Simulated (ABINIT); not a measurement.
# RbH (Fm-3m): G0W0 in ABINIT against the screening cutoff in the self-energy

Wanted: the cheapest screening cutoff in the self-energy that holds the gap of RbH (Fm-3m).

Program: ABINIT 10.8.3. Level of theory: LDA and many-body steps on it, plane waves. Results are calculated unless marked as measured.

The database entry behind the starting cell differs from later determinations by our own check (0.1 to 0.3 % short, probably kX units), so it need not match the best structure at ambient conditions.

## (1) The structure

It takes space group Fm-3m (No. 225, cubic). Conventional cell: a = 6.037 Å, b = 6.037 Å, c = 6.037 Å, α = 90.00°, β = 90.00°, γ = 90.00°. Nearest to Rb lie 6 H at 3.02 Å. H has 6 Rb at 3.02 Å nearest. Farther neighbours are not listed.

The cell and positions come from the Crystallography Open Database and are kept as given unless a step says otherwise.

## (2) Screening, 4×4×4 mesh, 129 bands, screening to 176.9 eV

This step: ABINIT 10.8.3; RPA screening on LDA, plane waves, norm-conserving pseudopotentials.

The RPA dielectric matrix is built and inverted for each q.

run.abi

```
acell 3*1.0 Angstrom
rprim 
  0.000000000000 3.018500000000 3.018500000000
  3.018500000000 0.000000000000 3.018500000000
  3.018500000000 3.018500000000 0.000000000000
ntypat 2
znucl 37 1
natom 2
typat 1 2
xred 
  0.000000000000 0.000000000000 0.000000000000
  0.500000000000 0.500000000000 0.500000000000
pp_dirpath "pseudos"
pseudos "Rb.upf, H.upf"
ecut 31
ngkpt 4 4 4
nshiftk 1
shiftk 0 0 0
kptopt 1
chksymbreak 0
istwfk *1
occopt 1
irdwfk 1
optdriver 3
nband 129
ecuteps 6.5
inclvkb 2
awtr 1
symchi 1
indata_prefix "in"
outdata_prefix "out"
tmpdata_prefix "tmp"
```

The run is started by

```bash
> OMP_NUM_THREADS=1 mpirun -n 4 abinit run.abi > log
```

Log:

```text
.Version 10.8.3 of ABINIT. v10.8.2 released Aug 2026.

 Symmetries : space group Fm -3 m (#225); Bravais cF (face-center cubic)
[... echo of the input left out ...]
== DATASET  1 ==================================================================
-   mpi_nproc: 4, omp_nthreads: 1 (-1 if OMP is not activated)

--- !DatasetInfo
iteration_state: {dtset: 1, }
dimensions: {natom: 2, nkpt: 8, mband: 129, nsppol: 1, nspinor: 1, nspden: 1, mpw: 3119, }
cutoff_energies: {ecut:  31.0, pawecutdg:  -1.0, }
electrons: {nelect:   1.00000000E+01, charge:   0.00000000E+00, occopt:   1.00000000E+00, tsmear:   1.00000000E-02, }

 SCREENING: Calculation of the susceptibility and dielectric matrices

 Based on a program developped by R.W. Godby, V. Olevano, G. Onida, and L. Reining.
 Incorporated in ABINIT by V. Olevano, G.-M. Rignanese, and M. Torrent.
.Using double precision arithmetic ; gwpc =  8

[... cell and pseudopotentials left out ...]
--------------------------------------------------------------------------------

 ==== K-mesh for the wavefunctions ====
 Number of points in the irreducible wedge :     8
[... list of points left out ...]
 Together with 48 symmetry operations and time-reversal symmetry
 yields    64 points in the full Brillouin Zone.

 ==== Q-mesh for the screening function ====
 Number of points in the irreducible wedge :     8
[... list of points left out ...]
 Together with 48 symmetry operations and time-reversal symmetry
 yields    64 points in the full Brillouin Zone.

 setmesh: FFT mesh size selected  =    30x   30x   30
          total number of points  =        27000

 vcoul_init : cutoff-mode = AUXILIARY_FUNCTION
 q-points for optical limit:   1
     1)      0.000010    0.000020    0.000030

- screening: taking advantage of time-reversal symmetry
- Maximum band index for partially occupied states nbvw = 5
- Remaining bands to be divided among processors   nbcw = 124
- Number of bands treated by each node ~31

 Number of electrons calculated from density =   10.0000; Expected =   10.0000
 average of density, n =  0.026940
 r_s =    2.0694
 omega_plasma =   15.8327 [eV]

 calculating chi0 at frequencies [eV] :
  1    0.000000E+00    0.000000E+00
  2    0.000000E+00    1.583272E+01

--------------------------------------------------------------------------------
  q-point number  1        q = ( 0.000000, 0.000000, 0.000000) [r.l.u.]
--------------------------------------------------------------------------------
[... chi0 elements left out ...]
 For q-point:  0.000010 0.000020 0.000030
  dielectric constant =   2.9006
  dielectric constant without local fields =   3.3193

  Average fulfillment of the sum rule on Im[epsilon] for q-point    1 :     90.27  [%]
[... wings left out ...]
  q-point number  2        q = ( 0.250000, 0.000000, 0.000000) [r.l.u.]
--------------------------------------------------------------------------------
[... chi0 elements left out ...]
  Average fulfillment of the sum rule on Im[epsilon] for q-point    2 :     95.62  [%]

 [... 6 further q-points ...]
```

Run time: 16 s. Hardware: 4 MPI ranks of Arm Neoverse V2, shared host; peak memory 0.89 GiB.

Numbers from this step:

```
ε∞ with local fields, on this mesh, along the program's q direction : 2.901
the same without local fields                                       : 3.319
plasma frequency                                                    : 15.83 eV
plane waves in the screening matrix                                 : 283
```

Local fields lower ε∞ by 13 %.

## (3) 0.7 Ha

This step: G0W0 on LDA, plane waves, norm-conserving pseudopotentials.

Changes to run.abi since step 2:

```diff
@@ -23,8 +23,17 @@
 irdwfk 1
-optdriver 3
+optdriver 4
 nband 129
-ecuteps 6.5
-inclvkb 2
-awtr 1
-symchi 1
+gwcalctyp 0
+ecutsigx 31
+symsigma 1
+nkptgw 2
+kptgw 
+  0.5000000000 0.0000000000 0.0000000000
+  0.0000000000 0.0000000000 0.0000000000
+bdgw 
+  3 8
+  2 9
+ecuteps 0.7
+irdscr 1
+ppmodel 1
 indata_prefix "in"
```

Log:

```text
.Version 10.8.3 of ABINIT. v10.8.2 released Aug 2026.

 Symmetries : space group Fm -3 m (#225); Bravais cF (face-center cubic)
[... echo of the input left out ...]
== DATASET  1 ==================================================================
-   mpi_nproc: 4, omp_nthreads: 1 (-1 if OMP is not activated)

--- !DatasetInfo
iteration_state: {dtset: 1, }
dimensions: {natom: 2, nkpt: 8, mband: 129, nsppol: 1, nspinor: 1, nspden: 1, mpw: 3119, }
cutoff_energies: {ecut:  31.0, pawecutdg:  -1.0, }
electrons: {nelect:   1.00000000E+01, charge:   0.00000000E+00, occopt:   1.00000000E+00, tsmear:   1.00000000E-02, }

 SIGMA: Calculation of the GW corrections

 Based on a program developped by R.W. Godby, V. Olevano, G. Onida, and L. Reining.
 Incorporated in ABINIT by V. Olevano, G.-M. Rignanese, and M. Torrent.
.Using double precision arithmetic ; gwpc =  8

[... cell and pseudopotentials left out ...]
--------------------------------------------------------------------------------

 ==== K-mesh for the wavefunctions ====
 Number of points in the irreducible wedge :     8
[... list of points left out ...]
 Together with 48 symmetry operations and time-reversal symmetry
 yields    64 points in the full Brillouin Zone.

 ==== Q-mesh for screening function ====
 Number of points in the irreducible wedge :     8
[... list of points left out ...]
 Together with 48 symmetry operations and time-reversal symmetry
 yields    64 points in the full Brillouin Zone.

 vcoul_init : cutoff-mode = AUXILIARY_FUNCTION
 q-points for optical limit:   1
     1)      0.000010    0.000020    0.000030
 setmesh: FFT mesh size selected  =    45x   45x   45
          total number of points  =        91125

 Number of electrons calculated from density =   10.0000; Expected =   10.0000
 average of density, n =  0.026940
 r_s =    2.0694
 omega_plasma =   15.8327 [eV]

 === KS Band Gaps ===
  >>>> For spin  1
   Minimum direct gap =   2.5356 [eV], located at k-point      :   0.5000  0.0000  0.0000
   Fundamental gap    =   2.5356 [eV], Top of valence bands at :   0.5000  0.0000  0.0000
                                       Bottom of conduction at :   0.5000  0.0000  0.0000
 SIGMA fundamental parameters:
 PLASMON POLE MODEL  1
 number of plane-waves for SigmaX                 3119
 number of plane-waves for SigmaC and W             15
 number of plane-waves for wavefunctions          3119
 number of bands                                   129
 number of independent spin polarizations            1
 number of spinorial components                      1
 number of k-points in IBZ                           8
 number of q-points in IBZ                           8
 number of symmetry operations                      48
 number of k-points in BZ                           64
 number of q-points in BZ                           64
 number of frequencies for dSigma/dE                 9
 frequency step for dSigma/dE [eV]                0.25
 number of omega for Sigma on real axis              0
 max omega for Sigma on real axis  [eV]           0.00
 zcut for avoiding poles [eV]                     0.10

 EPSILON^-1 parameters (SCR file):
 dimension of the eps^-1 matrix on file            283
 dimension of the eps^-1 matrix used                15
 number of plane-waves for wavefunctions          3119
 number of bands                                   129
 number of q-points in IBZ                           8
 number of frequencies                               2
 number of real frequencies                          1
 number of imag frequencies                          1

 matrix elements of self-energy operator (all in [eV])

 Perturbative Calculation

--- !SelfEnergy_ee
iteration_state: {dtset: 1, }
kpoint     : [   0.500,    0.000,    0.000, ]
spin       : 1
KS_gap     :    2.536
QP_gap     :    4.825
Delta_QP_KS:    2.289
data: !SigmaeeData |
     Band     E0 <VxcDFT>   SigX SigC(E0)      Z dSigC/dE  Sig(E)    E-E0       E
        3 -10.629 -15.147 -20.890   2.915   0.803  -0.245 -17.418  -2.271 -12.900
        4 -10.629 -15.147 -20.890   2.915   0.803  -0.245 -17.418  -2.271 -12.900
        5  -0.550 -10.050 -13.445   1.778   0.812  -0.232 -11.362  -1.312  -1.862
        6   1.985  -6.866  -2.799  -2.899   0.837  -0.194  -5.889   0.977   2.962
        7   5.472  -8.410  -3.519  -3.081   0.831  -0.203  -6.905   1.506   6.978
        8   5.472  -8.410  -3.519  -3.081   0.831  -0.203  -6.905   1.506   6.978

--- !SelfEnergy_ee
iteration_state: {dtset: 1, }
kpoint     : [   0.000,    0.000,    0.000, ]
spin       : 1
KS_gap     :    8.543
QP_gap     :   11.118
Delta_QP_KS:    2.575
data: !SigmaeeData |
     Band     E0 <VxcDFT>   SigX SigC(E0)      Z dSigC/dE  Sig(E)    E-E0       E
[...]
7   6.044  -8.470  -3.307  -3.289   0.826  -0.211  -6.922   1.548   7.591
        8   6.044  -8.470  -3.307  -3.289   0.826  -0.211  -6.922   1.548   7.591
        9   6.044  -8.470  -3.307  -3.289   0.826  -0.211  -6.922   1.548   7.591

== END DATASET(S) ==============================================================
================================================================================

 -outvars: echo values of variables after computation  --------
           etotal      0.0000000000E+00
            nband         129
             nkpt           8
          spgroup         225
 [... the other variables as echoed above ...]

 Calculation completed.
```

It took 3.3 s on 4 MPI ranks; peak memory 0.61 GiB.

Numbers from this step:

```yaml
g0w0_gap_on_the_points_computed: 4.824 eV
starting_gap_on_the_mesh: 2.536 eV
k_of_the_valence_top: 0.5, 0, 0
k_of_the_conduction_bottom: 0.5, 0, 0
z_at_the_valence_top: 0.812
z_at_the_conduction_bottom: 0.837
least_direct_g0w0_gap_on_the_computed_points: 4.824 eV
```

## (4) 1.3 Ha

Changes to run.abi since step 3:

```diff
@@ -35,3 +35,3 @@
   2 9
-ecuteps 0.7
+ecuteps 1.3
 irdscr 1
```

Log:

```text
.Version 10.8.3 of ABINIT. v10.8.2 released Aug 2026.

 Symmetries : space group Fm -3 m (#225); Bravais cF (face-center cubic)
[... echo of the input left out ...]
== DATASET  1 ==================================================================
-   mpi_nproc: 4, omp_nthreads: 1 (-1 if OMP is not activated)

--- !DatasetInfo
iteration_state: {dtset: 1, }
dimensions: {natom: 2, nkpt: 8, mband: 129, nsppol: 1, nspinor: 1, nspden: 1, mpw: 3119, }
cutoff_energies: {ecut:  31.0, pawecutdg:  -1.0, }
electrons: {nelect:   1.00000000E+01, charge:   0.00000000E+00, occopt:   1.00000000E+00, tsmear:   1.00000000E-02, }

 SIGMA: Calculation of the GW corrections

 Based on a program developped by R.W. Godby, V. Olevano, G. Onida, and L. Reining.
 Incorporated in ABINIT by V. Olevano, G.-M. Rignanese, and M. Torrent.
.Using double precision arithmetic ; gwpc =  8

[... cell and pseudopotentials left out ...]
--------------------------------------------------------------------------------

 ==== K-mesh for the wavefunctions ====
 Number of points in the irreducible wedge :     8
[... list of points left out ...]
 Together with 48 symmetry operations and time-reversal symmetry
 yields    64 points in the full Brillouin Zone.

 ==== Q-mesh for screening function ====
 Number of points in the irreducible wedge :     8
[... list of points left out ...]
 Together with 48 symmetry operations and time-reversal symmetry
 yields    64 points in the full Brillouin Zone.

 vcoul_init : cutoff-mode = AUXILIARY_FUNCTION
 q-points for optical limit:   1
     1)      0.000010    0.000020    0.000030
 setmesh: FFT mesh size selected  =    45x   45x   45
          total number of points  =        91125

 Number of electrons calculated from density =   10.0000; Expected =   10.0000
[...]
number of omega for Sigma on real axis              0
 max omega for Sigma on real axis  [eV]           0.00
 zcut for avoiding poles [eV]                     0.10

 EPSILON^-1 parameters (SCR file):
 dimension of the eps^-1 matrix on file            283
 dimension of the eps^-1 matrix used                27
 number of plane-waves for wavefunctions          3119
 number of bands                                   129
 number of q-points in IBZ                           8
 number of frequencies                               2
 number of real frequencies                          1
 number of imag frequencies                          1

 matrix elements of self-energy operator (all in [eV])

 Perturbative Calculation

--- !SelfEnergy_ee
iteration_state: {dtset: 1, }
kpoint     : [   0.500,    0.000,    0.000, ]
spin       : 1
KS_gap     :    2.536
QP_gap     :    4.852
Delta_QP_KS:    2.317
data: !SigmaeeData |
     Band     E0 <VxcDFT>   SigX SigC(E0)      Z dSigC/dE  Sig(E)    E-E0       E
        3 -10.629 -15.147 -20.890   2.937   0.794  -0.259 -17.376  -2.229 -12.858
        4 -10.629 -15.147 -20.890   2.937   0.794  -0.259 -17.376  -2.229 -12.858
        5  -0.550 -10.050 -13.445   1.666   0.801  -0.248 -11.436  -1.385  -1.936
[...]
--- !SelfEnergy_ee
iteration_state: {dtset: 1, }
kpoint     : [   0.000,    0.000,    0.000, ]
spin       : 1
KS_gap     :    8.543
QP_gap     :   11.096
Delta_QP_KS:    2.553
data: !SigmaeeData |
     Band     E0 <VxcDFT>   SigX SigC(E0)      Z dSigC/dE  Sig(E)    E-E0       E
[...]
8   6.044  -8.470  -3.307  -3.356   0.824  -0.214  -6.981   1.489   7.532
        9   6.044  -8.470  -3.307  -3.356   0.824  -0.214  -6.981   1.489   7.532

== END DATASET(S) ==============================================================
================================================================================

 -outvars: echo values of variables after computation  --------
           etotal      0.0000000000E+00
            nband         129
             nkpt           8
          spgroup         225
 [... the other variables as echoed above ...]

 Calculation completed.
```

Elapsed: 2.9 s, on 4 MPI ranks; peak memory 0.19 GiB.

This step gave:

```yaml
g0w0_gap_on_the_points_computed: 4.852 eV
starting_gap_on_the_mesh: 2.536 eV
k_of_the_valence_top: 0.5, 0, 0
k_of_the_conduction_bottom: 0.5, 0, 0
z_at_the_valence_top: 0.801
z_at_the_conduction_bottom: 0.836
least_direct_g0w0_gap_on_the_computed_points: 4.852 eV
```

## (5) 2.3 Ha

The self-energy is evaluated for the states that the input lists, and the levels follow from it, in one-shot runs by the linearised quasiparticle equation.

Changes to run.abi since step 4:

```diff
@@ -35,3 +35,3 @@
   2 9
-ecuteps 1.3
+ecuteps 2.3
 irdscr 1
```

Log:

```text
.Version 10.8.3 of ABINIT. v10.8.2 released Aug 2026.

 Symmetries : space group Fm -3 m (#225); Bravais cF (face-center cubic)
[... echo of the input left out ...]
== DATASET  1 ==================================================================
-   mpi_nproc: 4, omp_nthreads: 1 (-1 if OMP is not activated)

--- !DatasetInfo
iteration_state: {dtset: 1, }
dimensions: {natom: 2, nkpt: 8, mband: 129, nsppol: 1, nspinor: 1, nspden: 1, mpw: 3119, }
cutoff_energies: {ecut:  31.0, pawecutdg:  -1.0, }
[...]
Band     E0 <VxcDFT>   SigX SigC(E0)      Z dSigC/dE  Sig(E)    E-E0       E
[...]
8   6.044  -8.470  -3.307  -3.424   0.822  -0.217  -7.041   1.429   7.473
        9   6.044  -8.470  -3.307  -3.424   0.822  -0.217  -7.041   1.429   7.473

== END DATASET(S) ==============================================================
================================================================================

 -outvars: echo values of variables after computation  --------
           etotal      0.0000000000E+00
            nband         129
             nkpt           8
          spgroup         225
 [... the other variables as echoed above ...]

 Calculation completed.
```

Wall time 3.4 s (4 MPI ranks); peak memory 0.65 GiB.

Numbers from this step:

| Item | Value |
| --- | --- |
| G0W0 gap on the points computed | 4.944 eV |
| starting gap on the mesh | 2.536 eV |
| k of the valence top | 0.5, 0, 0 |
| k of the conduction bottom | 0.5, 0, 0 |
| least direct G0W0 gap on the computed points | 4.944 eV |

The gap on the mesh goes from 2.54 eV to 4.94 eV, a correction of +2.41 eV.

(Part 1 of 2 ends here.)

[Paths, hosts, dates, memory and timing lines, banners, echoed tables and standing remarks are left out of the program output.]

[Logs are printed without paths, hosts, clocks, repeated set-up lines and the standing remarks that a program may print on its own settings, such as how far it seeks lower states.]

[Runs of the session that timed out or met a known fault of the program may be left out.]

[Hosts, paths, dates, database ids (printed as entryN), source tags and the programs' standing remarks are cut or masked in the printed files.]

[G0W0 gaps are taken among the corrected bands and points alone; a level outside them can change the order at an edge.]

[Where the unnamed code stands beside ABINIT at settings called matched, ABINIT's density can come from a denser mesh and the files from another edition; pairs whose starting gaps differed by over 0.03 eV were left out, so agreement reads better than it is.]
